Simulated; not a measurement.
**Optical spectrum of CsI, level by level**

Aim: to see which settings the spectrum of CsI depends on, and what each costs.

Program: an electronic-structure code. Level of theory: DFT, PBE, plane-wave PAW, default files, scalar-relativistic, independent-particle optical response without local fields. Results are calculated unless marked as measured.

## (1) Set-up

The structure is cubic, space group Pm-3m (No. 221). The conventional cell has a = 4.567 Å, b = 4.567 Å, c = 4.567 Å, α = 90.00°, β = 90.00°, γ = 90.00°. Nearest to Cs lie 8 I at 3.95 Å. Nearest to I lie 8 Cs at 3.95 Å. Farther neighbours and most contacts between anions are not listed.

## (2) Spectrum

With the density converged, the vertical transitions are summed over the zone.

input.yaml reads:

```yaml
crystal:
  lattice:
    - [4.5667, 0.0, 0.0]
    - [0.0, 4.5667, 0.0]
    - [0.0, 0.0, 4.5667]
  atoms:
    - { symbol: Cs, position: [0.0, 0.0, 0.0] }
    - { symbol: I, position: [0.5, 0.5, 0.5] }
kpoints:
  mp_grid: { grid: [5, 5, 5] }
scf:
  occupations: { method: fixed }
hamiltonian:
  xc: pbe
  pseudopotentials: { kind: paw }
output:
  optics:
    e_range: [0, 22]
    de: 0.05
    sigma: 0.1
    nscf_kmesh: { grid: [8, 8, 8] }
    bands: { spectra_wanted_up_to: 22 }
```

Launch:

```console
$ dft run input.yaml --threads 4 --pin off --max-ram 8192MiB --backend cpu --events-out ev --progress --plain --runs-dir out
```

Numbers of over 12 decimals in the logs are rounded to 6 here.

The log of the run:

```text
[...]
Crystal: 2 atoms, lattice volume = 95.237 Å³
Basis set: ecut = 420 eV, 1863 PW (Γ)
Bands: 17, of which v1, the nominal top of the filled ones, is band 13 counted from 1 (12 counted from 0)
[...]
Space group: Pm-3m (ITA 221), of the structure as read, at distance tolerance 4.6e-5 Å
k-points: 10 of 125
[...]
preconditioner: auto → Resta (q_TF=auto, 2.197 Å⁻¹)  ε∞=2.7  [insulator: Δε(μ)=3.943 eV  Ē_g=10.857 eV  n_scr=18 (ndim 8)  ℏωp=14.2 eV  f_vac=0.025  ε∞_Penn≈2.7]
[...]
SCF 1 converged in 9 iterations: F = -13186.738783 eV  dr2 = 2.31e-12
[...]
SCF converged after 9 iterations
Free energy (F): -13186.738783 eV
[...]
Fermi energy:    3.937643 eV
[...]
(head of the table of spectra)
# eps_inf(xx yy zz) = 3.725565 3.725565 3.725565
# eps_inf_bands = all
# eps_inf_summed_bands(xx yy zz) = 3.707843 3.707843 3.707843
# eps_inf_completed(xx yy zz) = 3.725565 3.725565 3.725565
# k_sum = mesh_cells
# eps2_relative_error = 0.0007
# eps_inf_relative_error = 0.0037
# f_sum_n_eff(xx yy zz) = 22.107259 22.107259 22.107259 of n_electrons = 26.000000
# f_sum_n_eff_momentum_only(xx yy zz) = 15.006942 15.006942 15.006942
# n_bands = 61
# n_bands_set_by = photon_energy
# valid_up_to_ev = 29.065931
# evaluated_top_ev = 75.200000
# all_electron_strengths = true
# band_completion = completed
# lanczos_steps = 6
# wanted_up_to_ev = 22.000000
# change_inside_cells = 0.0002 (estimated)
```

The job ended after 11 s (4 threads of Arm Neoverse V2, shared host; peak memory 0.95 GiB).

Numbers from this step:

```
electronic dielectric constant ε∞, mean over x, y and z (by symmetry where fewer were run) : 3.726
absorption onset, first axis (α over 10⁴ cm⁻¹, or the direct gap if that lies higher)      : 3.991 eV
main peak of Im epsilon, first axis                                                        : 5.602 eV
least direct gap on the mesh                                                               : 3.975 eV
bands summed                                                                               : 61
spectra valid up to                                                                        : 29.07 eV
program's estimate of the k-sum error in Im epsilon                                        : 0.07 %
electrons in the f-sum                                                                     : 22.11
```

The Im ε, any direction has structure finer than the step of the table below, so its rows give means over 0.5 eV, whole bins alone (the curve runs from 0 to 22 eV). Peaks (eV: height): 5.60: 7.63, 7.40: 6.96, 12.15: 3.16.

Table of Im ε, any direction by photon energy; means over each step:

```
photon energy (eV)  Im ε, any direction
               3.5                    0
               4.0                0.179
               4.5                 1.14
               5.0                 2.55
               5.5                 6.40
               6.0                 6.41
               6.5                 5.24
               7.0                 4.36
               7.5                 5.75
               8.0                 2.54
               8.5                 1.54
               9.0                 1.16
               9.5                 1.30
              10.0                 1.40
              10.5                 1.83
              11.0                 1.69
              11.5                 1.88
              12.0                 2.74
              12.5                 2.47
              13.0                 2.60
              13.5                 2.71
              14.0                 2.16
              14.5                 2.48
              15.0                 1.99
              15.5                 1.54
              16.0                0.743
              16.5                0.675
              17.0                0.951
              17.5                0.991
              18.0                0.733
              18.5                0.398
              19.0                0.364
              19.5                0.336
              20.0                0.378
              20.5                0.275
              21.0                0.193
              21.5                0.197
```

## (3) Sum at the mesh points, 8×8×8

Without k·p interpolation the sum runs over the mesh points alone, as most programs do it; it is cheaper and noisier.

input.yaml, as its differences from that of step 2:

```diff
@@ -21,2 +21,3 @@
     nscf_kmesh: { grid: [8, 8, 8] }
+    kdotp_interpolation: "off"
     bands: { spectra_wanted_up_to: 22 }
```

The log of the run:

```text
[...]
Crystal: 2 atoms, lattice volume = 95.237 Å³
Basis set: ecut = 420 eV, 1863 PW (Γ)
Bands: 17, of which v1, the nominal top of the filled ones, is band 13 counted from 1 (12 counted from 0)
[...]
k-points: 10 of 125
[...]
SCF 1 converged in 9 iterations: F = -13186.738783 eV  dr2 = 2.31e-12
[...]
SCF converged after 9 iterations
Free energy (F): -13186.738783 eV
[...]
Fermi energy:    3.937643 eV
[...]
(head of the table of spectra)
# eps_inf(xx yy zz) = 3.725769 3.725769 3.725769
# eps_inf_bands = all
# eps_inf_summed_bands(xx yy zz) = 3.708046 3.708046 3.708046
# eps_inf_completed(xx yy zz) = 3.725769 3.725769 3.725769
# k_sum = mesh_points (output.optics.kdotp_interpolation: off)
# eps_inf_relative_error = 0.0024
# f_sum_n_eff(xx yy zz) = 22.112498 22.112498 22.112498 of n_electrons = 26.000000
# f_sum_n_eff_momentum_only(xx yy zz) = 15.008010 15.008010 15.008010
# n_bands = 61
# n_bands_set_by = photon_energy
# valid_up_to_ev = 29.065931
# evaluated_top_ev = 74.900000
# all_electron_strengths = true
# band_completion = completed
# lanczos_steps = 6
# wanted_up_to_ev = 22.000000
```

Elapsed: 4.3 s, on 4 threads; peak memory 0.45 GiB; 15 s of CPU time.

The sum runs over mesh points 0.17 Å⁻¹ apart with no interpolation, so peaks are partly noise of the mesh and static values carry its error.

The Im ε has structure finer than the step of the table below, so its rows give means over 1 eV, whole bins alone (the curve runs from 0 to 22 eV). Peaks (eV: height): base run 5.6: 7.63, 7.4: 6.96, 12.2: 3.16; sum at the mesh points, 8×8×8 5.7: 8.70, 6.0: 9.47, 6.5: 6.20, 7.5: 8.79, 12.3: 3.48, 13.3: 3.38, 17.1: 1.57.

The runs together. Table of Im ε by photon energy; means over each step:

```
photon energy (eV)  base run  sum at the mesh points, 8×8×8
                 3         0                              0
                 4     0.312                          0.342
                 5      2.99                           2.89
                 6      6.40                           6.43
                 7      5.09                           5.17
                 8      2.92                           2.83
                 9      1.23                           1.33
                10      1.49                           1.48
                11      1.76                           1.69
                12      2.51                           2.54
                13      2.61                           2.65
                14      2.31                           2.31
                15      2.12                           2.10
                16     0.841                          0.765
                17     0.932                          0.982
                18     0.681                          0.673
                19     0.363                          0.359
                20     0.352                          0.364
                21     0.207                          0.198
```

ε∞ stays at 3.73 and the least direct gap stays at 3.97 eV, in 38 % of the base run's time.

## (4) Norm-conserving files

Norm-conserving potentials need a higher cutoff and treat the core region otherwise than PAW, so they check the potentials.

This step: DFT, PBE, plane waves, norm-conserving files, scalar-relativistic, independent-particle optical response without local fields.

input.yaml, as its differences from that of step 3:

```diff
@@ -14,3 +14,3 @@
   xc: pbe
-  pseudopotentials: { kind: paw }
+  pseudopotentials: { kind: nc }
 output:
@@ -21,3 +21,2 @@
     nscf_kmesh: { grid: [8, 8, 8] }
-    kdotp_interpolation: "off"
     bands: { spectra_wanted_up_to: 22 }
```

The log of the run:

```text
[...]
Crystal: 2 atoms, lattice volume = 95.237 Å³
Basis set: ecut = 952.398519 eV, 6403 PW (Γ)
Bands: 12, of which v1, the nominal top of the filled ones, is band 8 counted from 1 (7 counted from 0)
[...]
k-points: 10 of 125
[...]
SCF 1 converged in 7 iterations: F = -990.726217 eV  dr2 = 1.83e-9
[...]
SCF converged after 7 iterations
Free energy (F): -990.726217 eV
[...]
Fermi energy:    3.117632 eV
[...]
(head of the table of spectra)
# eps_inf(xx yy zz) = 3.736319 3.736319 3.736319
# eps_inf_bands = all
# eps_inf_summed_bands(xx yy zz) = 3.731064 3.731064 3.731064
# eps_inf_completed(xx yy zz) = 3.736319 3.736319 3.736319
# k_sum = mesh_cells
# eps2_relative_error = 0.0007
# eps_inf_relative_error = 0.0038
# f_sum_n_eff(xx yy zz) = 17.178100 17.178100 17.178100 of n_electrons = 16.000000
# f_sum_n_eff_momentum_only(xx yy zz) = 13.510822 13.510822 13.510822
# n_bands = 57
# n_bands_set_by = photon_energy
# valid_up_to_ev = 29.429367
# evaluated_top_ev = 52.750000
# band_completion = completed
# lanczos_steps = 9
# wanted_up_to_ev = 22.000000
# change_inside_cells = 0.0002 (estimated)
```

The job ended after 19 s (4 threads; peak memory 1.3 GiB; 76 s of CPU time).

Read-outs, printed or worked out from the files:

```
electronic dielectric constant ε∞, mean over x, y and z (by symmetry where fewer were run) : 3.736
absorption onset, first axis (α over 10⁴ cm⁻¹, or the direct gap if that lies higher)      : 3.987 eV
main peak of Im epsilon, first axis                                                        : 5.603 eV
least direct gap on the mesh                                                               : 3.970 eV
bands summed                                                                               : 57
spectra valid up to                                                                        : 29.43 eV
electrons in the f-sum                                                                     : 17.18
```

The Im ε has structure finer than the step of the table below, so its rows give means over 1 eV, whole bins alone (the curve runs from 0 to 22 eV). Peaks (eV: height): base run 5.6: 7.63, 7.4: 6.96, 12.2: 3.16; norm-conserving files 5.6: 7.66, 7.4: 7.06, 12.2: 3.22.

The runs together. Table of Im ε by photon energy; means over each step:

```
photon energy (eV)  base run  norm-conserving files
                 3         0                      0
                 4     0.312                  0.314
                 5      2.99                   3.00
                 6      6.40                   6.42
                 7      5.09                   5.15
                 8      2.92                   2.99
                 9      1.23                   1.25
                10      1.49                   1.52
                11      1.76                   1.80
                12      2.51                   2.55
                13      2.61                   2.66
                14      2.31                   2.38
                15      2.12                   2.20
                16     0.841                  0.884
                17     0.932                  0.971
                18     0.681                  0.722
                19     0.363                  0.382
                20     0.352                  0.373
                21     0.207                  0.220
```

ε∞ goes from 3.73 to 3.74, the least direct gap stays at 3.97 eV, the onset stays at 3.99 eV and the main peak stays at 5.60 eV, at 1.7 times the base run's time.

## (5) All-electron LAPW

An all-electron basis checks the pseudopotential approximation; it sums at mesh points, without interpolation.

This step: DFT, PBE, all-electron LAPW, scalar-relativistic, independent-particle optical response without local fields.

input.yaml, as its differences from that of step 4:

```diff
@@ -14,3 +14,3 @@
   xc: pbe
-  pseudopotentials: { kind: nc }
+  pseudopotentials: { kind: all_electron, lapw: {} }
 output:
```

The log of the run:

```text
[...]
Crystal: 2 atoms, lattice volume = 95.237 Å³
Basis set: ecut = 106.711379 eV, 251 PW (Γ), exchange–correlation at level 2
Bands: 30, of which v1, the nominal top of the filled ones, is band 25 counted from 1 (24 counted from 0)
[...]
k-points: 10 of 125
[...]
SCF 1 converged in 11 iterations: F = -405530.502027 eV  dr2 = 1.74e-12
[...]
SCF converged after 11 iterations
Free energy (F): -405530.502027 eV
[...]
Fermi energy:    5.930339 eV
[...]
(head of the table of spectra)
# eps_inf(xx yy zz) = 3.733291 3.733291 3.733291
# eps_inf_bands = summed_not_served
# eps_inf_summed_bands(xx yy zz) = 3.733291 3.733291 3.733291
# eps_inf_relative_error = 0.0023
# f_sum_n_eff(xx yy zz) = 33.611920 33.611920 33.611920 of n_electrons = 50.000000
# n_bands = 82
# n_bands_set_by = photon_energy
# valid_up_to_ev = 33.296454
# evaluated_top_ev = 209.050000
```

The job ended after 9 s (4 threads; peak memory 0.42 GiB).

This step gave:

```
electronic dielectric constant ε∞, mean over x, y and z (by symmetry where fewer were run) : 3.733
least direct gap on the mesh                                                               : 3.974 eV
bands summed                                                                               : 82
spectra valid up to                                                                        : 33.30 eV
electrons in the f-sum                                                                     : 33.61
```

The sum runs over mesh points 0.17 Å⁻¹ apart with no interpolation, so peaks are partly noise of the mesh and static values carry its error.

The Im ε has structure finer than the step of the table below, so its rows give means over 1 eV, whole bins alone (the curve runs from 0 to 22 eV). Peaks (eV: height): base run 5.6: 7.63, 7.4: 6.96, 12.2: 3.16; all-electron LAPW 5.7: 8.70, 6.0: 9.47, 6.5: 6.20, 7.5: 8.79, 12.3: 3.48, 13.3: 3.38, 17.1: 1.57.

The runs together. Im ε against photon energy; means over each step:

```
photon energy (eV)  base run  all-electron LAPW
                 3         0                  0
                 4     0.312              0.342
                 5      2.99               2.89
                 6      6.40               6.43
                 7      5.09               5.17
                 8      2.92               2.83
                 9      1.23               1.33
                10      1.49               1.48
                11      1.76               1.69
                12      2.51               2.54
                13      2.61               2.65
                14      2.31               2.31
                15      2.12               2.09
                16     0.841              0.767
                17     0.932              0.982
                18     0.681              0.674
                19     0.363              0.358
                20     0.352              0.365
                21     0.207              0.198
```

ε∞ stays at 3.73 and the least direct gap stays at 3.97 eV, at about the same cost. This run lacks the estimate for the higher bands; the summed bands alone gave 3.71 in the other. Part of this change is the error of a sum at mesh points without interpolation, not the method.

## (6) The ladder

Times are for 4 threads of Arm Neoverse V2, shared host. Results by setting:

```
no.                                              run  electronic dielectric constant ε∞, mean over x, y and z (by symmetry where fewer were run)  least direct gap on the mesh (eV)   time  memory (GiB)
  1                                         spectrum                                                                                       3.726                              3.975   11 s          0.95
  2  sum at the mesh points, 8×8×8 (k not converged)                                                                                       3.726                              3.975  4.3 s          0.45
  3                            norm-conserving files                                                                                       3.736                              3.970   19 s           1.3
  4              all-electron LAPW (k not converged)                                                                                       3.733                              3.974    9 s          0.42
```

## (7) Outcome

* electronic dielectric constant ε∞, mean over x, y and z (by symmetry where fewer were run) (independent particles): 3.73
* absorption onset, first axis (α over 10⁴ cm⁻¹, or the direct gap if that lies higher): 3.99 eV
* main peak of Im epsilon, first axis: 5.60 eV

**Reading.** ε∞ changes by under 1 % in “all-electron LAPW, against the summed bands alone”, “norm-conserving files” and “sum at the mesh points, 8×8×8”. Absorption passes 10⁴ cm⁻¹ from the direct gap on, 3.97 eV, in the ultraviolet, so the visible is passed. Excitons and phonon-assisted transitions are missing, and so are local fields; PBE gaps are as a rule too small, which pulls the onset down and ε∞ up. In the base run ε includes the program's bounded estimate of what the bands above those summed add. Spin-orbit coupling is left out although heavy atoms are present.

[Logs are printed without paths, hosts, clocks, repeated set-up lines and the standing remarks that a program may print on its own settings, such as how far it seeks lower states.]

[Hosts, paths, dates, database ids (printed as entryN), source tags and the programs' standing remarks are cut or masked in the printed files.]
